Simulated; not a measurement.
# CdSe: convergence and level of theory in optics

Settings are changed, step by step, from a base run on CdSe.

Calculated with an electronic-structure code; DFT, PBE, plane-wave PAW, default files, scalar-relativistic, independent-particle optical response without local fields.

In doubt: masses and optical values from hybrid runs of this build are listed as unsure, which bears on optical spectra.

### Step 1. Starting point

The structure is cubic, space group F-43m (No. 216). Conventional cell: a = 6.141 Å, b = 6.141 Å, c = 6.141 Å, α = 90.00°, β = 90.00°, γ = 90.00°. Nearest to Cd lie 4 Se at 2.66 Å. Se has 4 Cd at 2.66 Å nearest. Farther neighbours and most contacts between anions are not listed.

### Step 2. Spectrum

The spectrum is a sum over vertical transitions between filled and empty bands at the fixed density, so many empty bands are needed.

File input.yaml:

```yaml
crystal:
  lattice:
    - [0.0, 3.0702711986, 3.0702711986]
    - [3.0702711986, 0.0, 3.0702711986]
    - [3.0702711986, 3.0702711986, 0.0]
  atoms:
    - { symbol: Cd, position: [0.0, 0.0, 0.0] }
    - { symbol: Se, position: [0.25, 0.25, 0.25] }
kpoints:
  mp_grid: { grid: [6, 6, 6] }
scf:
  occupations: { method: fixed }
hamiltonian:
  xc: pbe
  pseudopotentials: { kind: paw }
output:
  optics:
    e_range: [0, 20]
    de: 0.05
    sigma: 0.1
    nscf_kmesh: { grid: [8, 8, 8] }
    bands: { spectra_wanted_up_to: 20 }
```

The run is started by

```sh
$ dft run input.yaml --threads 4 --pin off --max-ram 8192MiB --backend cpu --events-out ev --progress --plain --runs-dir out
```

Numbers of over 12 decimals in the logs are rounded to 6 here.

Log:

```text
[...]
Crystal: 2 atoms, lattice volume = 57.884 Å³
Basis set: ecut = 420 eV, 1139 PW (Γ)
Bands: 22, of which v1, the nominal top of the filled ones, is band 18 counted from 1 (17 counted from 0)
[...]
Space group: F-43m (ITA 216), of the structure as read, at distance tolerance 3.9e-5 Å
k-points: 16 of 216 (time reversal used)
[...]
preconditioner: auto → none  [insulator: Δε(μ)=0.536 eV  Ē_g=12.030 eV  n_scr=14 (ndim 8)  ℏωp=20.7 eV  f_vac=0.215  ε∞_Penn≈4.0]
[...]
SCF 1 converged in 8 iterations: F = -13724.786129 eV  dr2 = 1.27e-12
[...]
SCF converged after 8 iterations
Free energy (F): -13724.786129 eV
[...]
Fermi energy:    7.074211 eV
[...]
(head of the table of spectra)
# eps_inf(xx yy zz) = 8.307376 8.307376 8.307376
# eps_inf_bands = all
# eps_inf_summed_bands(xx yy zz) = 8.225821 8.225821 8.225821
# eps_inf_completed(xx yy zz) = 8.307376 8.307376 8.307376
# k_sum = mesh_cells
# eps2_relative_error = 0.0020
# eps_inf_relative_error = 0.0038
# f_sum_n_eff(xx yy zz) = 14.999046 14.999046 14.999046 of n_electrons = 36.000000
# f_sum_n_eff_momentum_only(xx yy zz) = 10.678792 10.678792 10.678792
# n_bands = 46
# n_bands_set_by = photon_energy
# valid_up_to_ev = 31.339539
# evaluated_top_ev = 136.850000
# all_electron_strengths = true
# band_completion = completed
# lanczos_steps = 6
# wanted_up_to_ev = 20.000000
# change_inside_cells = 0.0006 (estimated)
```

It took 12 s on 4 threads of Arm Neoverse V1, shared host; peak memory 0.73 GiB.

This step gave:

```
electronic dielectric constant ε∞, mean over x, y and z (by symmetry where fewer were run)                                                          : 8.307
absorption onset, first axis (α over 10⁴ cm⁻¹, or the direct gap if that lies higher)                                                               : 0.6313 eV
main peak of Im epsilon, first axis                                                                                                                 : 5.142 eV
centre of weight of the strongest loss peak in the window                                                                                           : 14.82 eV
photocurrent from vertical transitions in a film 500 nm thick on a perfect mirror (two passes), AM1.5G, no front reflection, all carriers collected : 60.99 mA/cm²
least direct gap on the mesh                                                                                                                        : 0.5485 eV
bands summed                                                                                                                                        : 46
spectra valid up to                                                                                                                                 : 31.34 eV
program's estimate of the k-sum error in Im epsilon                                                                                                 : 0.2 %
electrons in the f-sum                                                                                                                              : 15.00
```

The Im ε, any direction has structure finer than the step of the table below, so its rows give means over 0.5 eV, whole bins alone (the curve runs from 0 to 20 eV). Peaks (eV: height): 3.15: 7.59, 5.15: 12.4, 6.65: 8.84.

Im ε, any direction against photon energy; means over each step:

photon energy (eV), Im ε, any direction and a bar:
```
      0.5        0.5 #
      1.0        1.8 #####
      1.5        2.1 ######
      2.0        2.4 #######
      2.5        3.1 #########
      3.0        5.9 ###################
      3.5        6.5 #####################
      4.0        5.3 #################
      4.5        5.1 ################
      5.0        9.3 ##############################
      5.5        9.0 #############################
      6.0        5.8 ##################
      6.5        6.8 ######################
      7.0        7.5 ########################
      7.5        6.0 ###################
      8.0        3.5 ###########
      8.5        2.3 #######
      9.0        1.7 #####
      9.5        1.5 ####
     10.0        1.4 ####
     10.5        1.5 ####
     11.0        1.4 ###
     11.5        1.2 ###
     12.0        0.8 ##
     12.5        0.7 #
     13.0        0.8 ##
     13.5        0.7 #
     14.0        1.1 ###
     14.5        0.8 ##
     15.0        0.6 #
     15.5        0.6 #
     16.0        0.6 #
     16.5        0.5 #
     17.0        0.6 #
     17.5        0.4 
     18.0        0.3 
     18.5        0.4 
     19.0        0.4 
     19.5        0.5 #
```

### Step 3. Base functional on a coarse mesh, 6×6×6

A hybrid is affordable only on a coarse mesh and without interpolation, so the base functional is run as a yardstick in that way too.

input.yaml, the sections that differ from step 2:

```yaml
kpoints:
  mp_grid: { grid: [5, 5, 5] }
scf:
  occupations: { method: fixed }
  n_extra_bands: 12
output:
  optics:
    e_range: [0, 12]
    de: 0.05
    sigma: 0.2
    nscf_kmesh: { grid: [6, 6, 6] }
    kdotp_interpolation: "off"
    bands: scf
# crystal, hamiltonian: as in step 2
```

Log:

```text
[...]
Crystal: 2 atoms, lattice volume = 57.884 Å³
Basis set: ecut = 420 eV, 1139 PW (Γ)
Bands: 30, of which v1, the nominal top of the filled ones, is band 18 counted from 1 (17 counted from 0)
[...]
k-points: 10 of 125 (time reversal used)
[...]
SCF 1 converged in 8 iterations: F = -13724.777071 eV  dr2 = 7.07e-12
[...]
SCF converged after 8 iterations
Free energy (F): -13724.777071 eV
[...]
Fermi energy:    7.080329 eV
[...]
(head of the table of spectra)
# eps_inf(xx yy zz) = 21.376319 21.376319 21.376319
# eps_inf_bands = summed_by_request
# eps_inf_summed_bands(xx yy zz) = 21.376319 21.376319 21.376319
# k_sum = mesh_points (output.optics.kdotp_interpolation: off)
# eps_inf_relative_error = 0.8647
# f_sum_n_eff(xx yy zz) = 10.707374 10.707374 10.707374 of n_electrons = 36.000000
# f_sum_n_eff_momentum_only(xx yy zz) = 8.649038 8.649038 8.649038
# n_bands = 30
# valid_up_to_ev = 16.438321
# evaluated_top_ev = 125.400000
# all_electron_strengths = true
```

It took 2 s on 4 threads; peak memory 0.32 GiB.

Read-outs, printed or worked out from the files:

- electronic dielectric constant ε∞, mean over x, y and z (by symmetry where fewer were run): 21.38
- centre of weight of the strongest loss peak in the window: 0.95 eV
- least direct gap on the mesh: 0.5451 eV
- bands summed: 30
- spectra valid up to: 16.44 eV
- electrons in the f-sum: 10.71

The sum runs over mesh points 0.30 Å⁻¹ apart with no interpolation, so peaks are partly noise of the mesh and static values carry its error.

The runs together. The Im ε by photon energy; read off at these points:

```
photon energy (eV)  base run  base functional on a coarse mesh, 6×6×6
              0.00         0                                        0
              0.50     0.190                                     29.2
              1.00      1.80                                    0.174
              1.50      2.08                                  0.00556
              2.00      2.41                                     9.54
              2.50      3.07                                    0.188
              3.00      5.98                                     13.2
              3.15      7.59                                     9.41
              3.50      6.41                                    0.316
              4.00      5.28                                     11.4
              4.10      5.16                                     14.2
              4.50      5.06                                     2.82
              5.00      9.69                                     11.1
              5.15      12.4                                     13.6
              5.50      9.21                                     4.10
              6.00      5.57                                     7.07
              6.50      6.55                                     10.8
              6.65      8.84                                     10.1
              7.00      7.13                                     6.56
              7.15      8.01                                     6.10
              7.50      5.97                                     6.40
              8.00      3.38                                     3.49
              8.50      2.26                                     2.93
              9.00      1.63                                    0.590
              9.50      1.41                                     1.30
             10.00      1.40                                     1.49
             10.50      1.51                                     1.55
             11.00      1.34                                     1.45
             11.50      1.23                                    0.752
             12.00     0.764                                     1.10
             12.50     0.689                                        -
             13.00     0.838                                        -
             13.50     0.683                                        -
             14.00      1.19                                        -
             14.50     0.774                                        -
             15.00     0.639                                        -
             15.50     0.569                                        -
             16.00     0.552                                        -
             16.50     0.454                                        -
             17.00     0.615                                        -
             17.50     0.413                                        -
             18.00     0.297                                        -
             18.50     0.351                                        -
             19.00     0.444                                        -
             19.50     0.485                                        -
             20.00     0.594                                        -
```

ε∞ goes from 8.31 to 21.4 and the least direct gap goes from 0.548 to 0.545 eV, in 16 % of the base run's time. The lines are 0.2 eV wide here and 0.1 eV there, which moves peaks by itself. This run lacks the estimate for the higher bands; the summed bands alone gave 8.23 in the other.

### Step 4. Hybrid HSE06

A hybrid functional mixes in exact exchange, which opens the gap towards quasiparticle values at a higher cost.

This step: DFT, HSE06, plane-wave PAW, default files, scalar-relativistic, independent-particle optical response without local fields.

input.yaml: that of step 3 with these lines changed.

```diff
@@ -14,3 +14,3 @@
 hamiltonian:
-  xc: pbe
+  xc: hse06
   pseudopotentials: { kind: paw }
@@ -22,3 +22,2 @@
     nscf_kmesh: { grid: [6, 6, 6] }
-    kdotp_interpolation: "off"
     bands: scf
```

Log:

```text
[...]
Crystal: 2 atoms, lattice volume = 57.884 Å³
Basis set: ecut = 420 eV, 1139 PW (Γ)
Bands: 30, of which v1, the nominal top of the filled ones, is band 18 counted from 1 (17 counted from 0)
[...]
k-points: 10 of 125 (time reversal used)
[...]
SCF 4 converged in 3 iterations: F = -13730.129454 eV  dr2 = 7.20e-12
[...]
Free energy (F): -13730.129454 eV
[...]
Fermi energy:    6.499989 eV
[...]
(head of the table of spectra)
# eps_inf(xx yy zz) = 6.339434 6.339434 6.339434
# eps_inf_bands = summed_by_request
# eps_inf_summed_bands(xx yy zz) = 6.339434 6.339434 6.339434
# k_sum = mesh_points (a hybrid's exchange is known at the k-points alone)
# f_sum_n_eff(xx yy zz) = 11.678612 11.678612 11.678612 of n_electrons = 36.000000
# f_sum_n_eff_momentum_only(xx yy zz) = 7.504766 7.504766 7.504766
# n_bands = 30
# valid_up_to_ev = 11.224110
# evaluated_top_ev = 132.200000
# all_electron_strengths = true
```

Run time: 6.4 min. Hardware: 4 threads; peak memory 1.4 GiB.

Numbers from this step:

- electronic dielectric constant ε∞, mean over x, y and z (by symmetry where fewer were run): 6.339
- least direct gap on the mesh: 1.482 eV
- spectra valid up to: 11.22 eV
- electrons in the f-sum: 11.68

The sum runs over mesh points 0.30 Å⁻¹ apart with no interpolation, so peaks are partly noise of the mesh and static values carry its error.

The runs together. Im ε against photon energy; read off at these points:

```
photon energy (eV)  yardstick  hybrid HSE06
              0.00          0             0
              0.50       29.2             0
              1.00      0.174        0.0164
              1.50    0.00556          5.38
              2.00       9.54       0.00659
              2.50      0.188        0.0363
              3.00       13.2          6.56
              3.50      0.316         0.140
              4.00       11.4          9.41
              4.10       14.2          8.45
              4.50       2.82         0.260
              5.00       11.1          7.03
              5.10       13.6          11.3
              5.20       12.7          12.6
              5.50       4.10          4.57
              6.00       7.07          8.78
              6.10       4.75          10.8
              6.50       10.8          5.09
              7.00       6.56          8.37
              7.50       6.40          8.54
              8.00       3.49          6.21
              8.50       2.93          5.85
              9.00      0.590          2.19
              9.50       1.30          3.76
             10.00       1.49          1.23
             10.50       1.55         0.939
             11.00       1.45          1.44
             11.50      0.752             -
             12.00       1.10             -
```

Against “base functional on a coarse mesh, 6×6×6”: ε∞ goes from 21.4 to 6.34 and the least direct gap goes from 0.545 to 1.48 eV, at 196 times that run's time.

### Step 5. Functional LDA

Another local or semilocal functional on the same cell shows how much of the result is the choice of functional.

This step: DFT, LDA, plane-wave PAW, default files, scalar-relativistic, independent-particle optical response without local fields.

File input.yaml:

```yaml
crystal:
  lattice:
    - [0.0, 3.0702711986, 3.0702711986]
    - [3.0702711986, 0.0, 3.0702711986]
    - [3.0702711986, 3.0702711986, 0.0]
  atoms:
    - { symbol: Cd, position: [0.0, 0.0, 0.0] }
    - { symbol: Se, position: [0.25, 0.25, 0.25] }
kpoints:
  mp_grid: { grid: [6, 6, 6] }
scf:
  occupations: { method: fixed }
hamiltonian:
  xc: lda
  pseudopotentials: { kind: paw }
output:
  optics:
    e_range: [0, 20]
    de: 0.05
    sigma: 0.1
    nscf_kmesh: { grid: [8, 8, 8] }
    bands: { spectra_wanted_up_to: 20 }
```

Log:

```text
[...]
Crystal: 2 atoms, lattice volume = 57.884 Å³
Basis set: ecut = 420 eV, 1139 PW (Γ)
Bands: 22, of which v1, the nominal top of the filled ones, is band 18 counted from 1 (17 counted from 0)
[...]
k-points: 16 of 216 (time reversal used)
[...]
SCF 1 converged in 8 iterations: F = -13502.192036 eV  dr2 = 3.49e-12
[...]
SCF converged after 8 iterations
Free energy (F): -13502.192036 eV
[...]
Fermi energy:    6.752801 eV
[...]
(head of the table of spectra)
# eps_inf(xx yy zz) = 9.918706 9.918706 9.918706
# eps_inf_bands = all
# eps_inf_summed_bands(xx yy zz) = 9.837062 9.837062 9.837062
# eps_inf_completed(xx yy zz) = 9.918706 9.918706 9.918706
# k_sum = mesh_cells
# eps2_relative_error = 0.0012
# eps_inf_relative_error = 0.0038
# f_sum_n_eff(xx yy zz) = 15.036022 15.036022 15.036022 of n_electrons = 36.000000
# f_sum_n_eff_momentum_only(xx yy zz) = 10.715918 10.715918 10.715918
# n_bands = 46
# n_bands_set_by = photon_energy
# valid_up_to_ev = 31.164785
# evaluated_top_ev = 136.500000
# all_electron_strengths = true
# band_completion = completed
# lanczos_steps = 6
# wanted_up_to_ev = 20.000000
# change_inside_cells = 0.0006 (estimated)
```

The job ended after 23 s (4 threads; peak memory 0.68 GiB).

Numbers from this step:

```
electronic dielectric constant ε∞, mean over x, y and z (by symmetry where fewer were run)                                                          : 9.919
absorption onset, first axis (α over 10⁴ cm⁻¹, or the direct gap if that lies higher)                                                               : 0.3966 eV
main peak of Im epsilon, first axis                                                                                                                 : 4.977 eV
centre of weight of the strongest loss peak in the window                                                                                           : 14.68 eV
photocurrent from vertical transitions in a film 500 nm thick on a perfect mirror (two passes), AM1.5G, no front reflection, all carriers collected : 66.23 mA/cm²
least direct gap on the mesh                                                                                                                        : 0.2705 eV
bands summed                                                                                                                                        : 46
spectra valid up to                                                                                                                                 : 31.16 eV
program's estimate of the k-sum error in Im epsilon                                                                                                 : 0.12 %
electrons in the f-sum                                                                                                                              : 15.04
```

The Im ε has structure finer than the step of the table below, so its rows give means over 1 eV, whole bins alone (the curve runs from 0 to 20 eV). Peaks (eV: height): base run 3.1: 7.59, 5.2: 12.4, 6.7: 8.84; functional LDA 3.0: 8.17, 5.0: 12.5, 6.5: 8.90.

The runs together. The Im ε by photon energy; means over each step:

```
photon energy (eV)  base run  functional LDA
                 1      1.61            2.29
                 2      2.46            3.01
                 3      5.52            6.55
                 4      5.43            5.43
                 5      8.39            9.22
                 6      6.34            6.35
                 7      7.41            7.08
                 8      3.69            3.28
                 9      1.74            1.63
                10      1.43            1.45
                11      1.39            1.31
                12     0.839           0.769
                13     0.756           0.749
                14     0.935           0.953
                15     0.643           0.623
                16     0.530           0.522
                17     0.556           0.556
                18     0.326           0.321
                19     0.434           0.445
```

ε∞ goes from 8.31 to 9.92, the least direct gap goes from 0.548 to 0.270 eV, the onset goes from 0.631 to 0.397 eV and the main peak goes from 5.14 to 4.98 eV, at 1.9 times the base run's time.

(Part 1 of 2 ends here.)

[Logs are printed without paths, hosts, clocks, repeated set-up lines and the standing remarks that a program may print on its own settings, such as how far it seeks lower states.]

[Hosts, paths, dates, database ids (printed as entryN), source tags and the programs' standing remarks are cut or masked in the printed files.]
